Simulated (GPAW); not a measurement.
An input for GPAW 26.7.0 (SrGaGeH (P3m1)):

```python
import json
import numpy as np
from gpaw.mpi import world
from gpaw.response.g0w0 import G0W0

gw = G0W0('full.gpw',
    filename='gw',
    kpts=[0, 1],
    bands=(7, 11),
    ecut=130.0,
    integrate_gamma='WS',
    ppa=True,
    ecut_extrapolation=True)
gw.calculate()
res = {mode: {k: v for k, v in r.items() if k != 'sigma_eskwn'}
       for mode, r in gw.all_results.items()}

if world.rank == 0:
    with open('result.json', 'w') as f:
        json.dump(res, f, default=lambda x: x.tolist())
```

```sh
mpirun -n 4 gpaw python run.py
```

The stored states that it reads are on a 3×3×2 mesh. Symmetry: P3m1, No. 156, trigonal system. The conventional cell has a = 4.250 Å, b = 4.250 Å, c = 5.021 Å, α = 90.00°, β = 90.00°, γ = 120.00°. Nearest to Sr lie 3 H at 2.50 Å. Nearest to Ga lie 1 H at 1.76 Å and 3 Ge at 2.53 Å. Nearest to Ge lie 3 Ga at 2.53 Å. Nearest to H lie 1 Ga at 1.76 Å and 3 Sr at 2.50 Å. Farther neighbours are not listed.

Question: Estimate wall time and host memory on 4 MPI ranks of Arm Neoverse V1, shared host.

It took 98 s; on shared hardware allow 49 s to 3.3 min. Peak host memory was 1.7 GiB.

The screening grows as filled bands × empty bands × pairs of k points, times the square of the screening basis for the matrix.

[Paths, hosts, dates, memory and timing lines, banners, echoed tables and standing remarks are left out of the program output.]

[Logs are printed without paths, hosts, clocks, repeated set-up lines and the standing remarks that a program may print on its own settings, such as how far it seeks lower states.]

[Runs of the session that timed out or met a known fault of the program may be left out.]

[Hosts, paths, dates, database ids (printed as entryN), source tags and the programs' standing remarks are cut or masked in the printed files.]
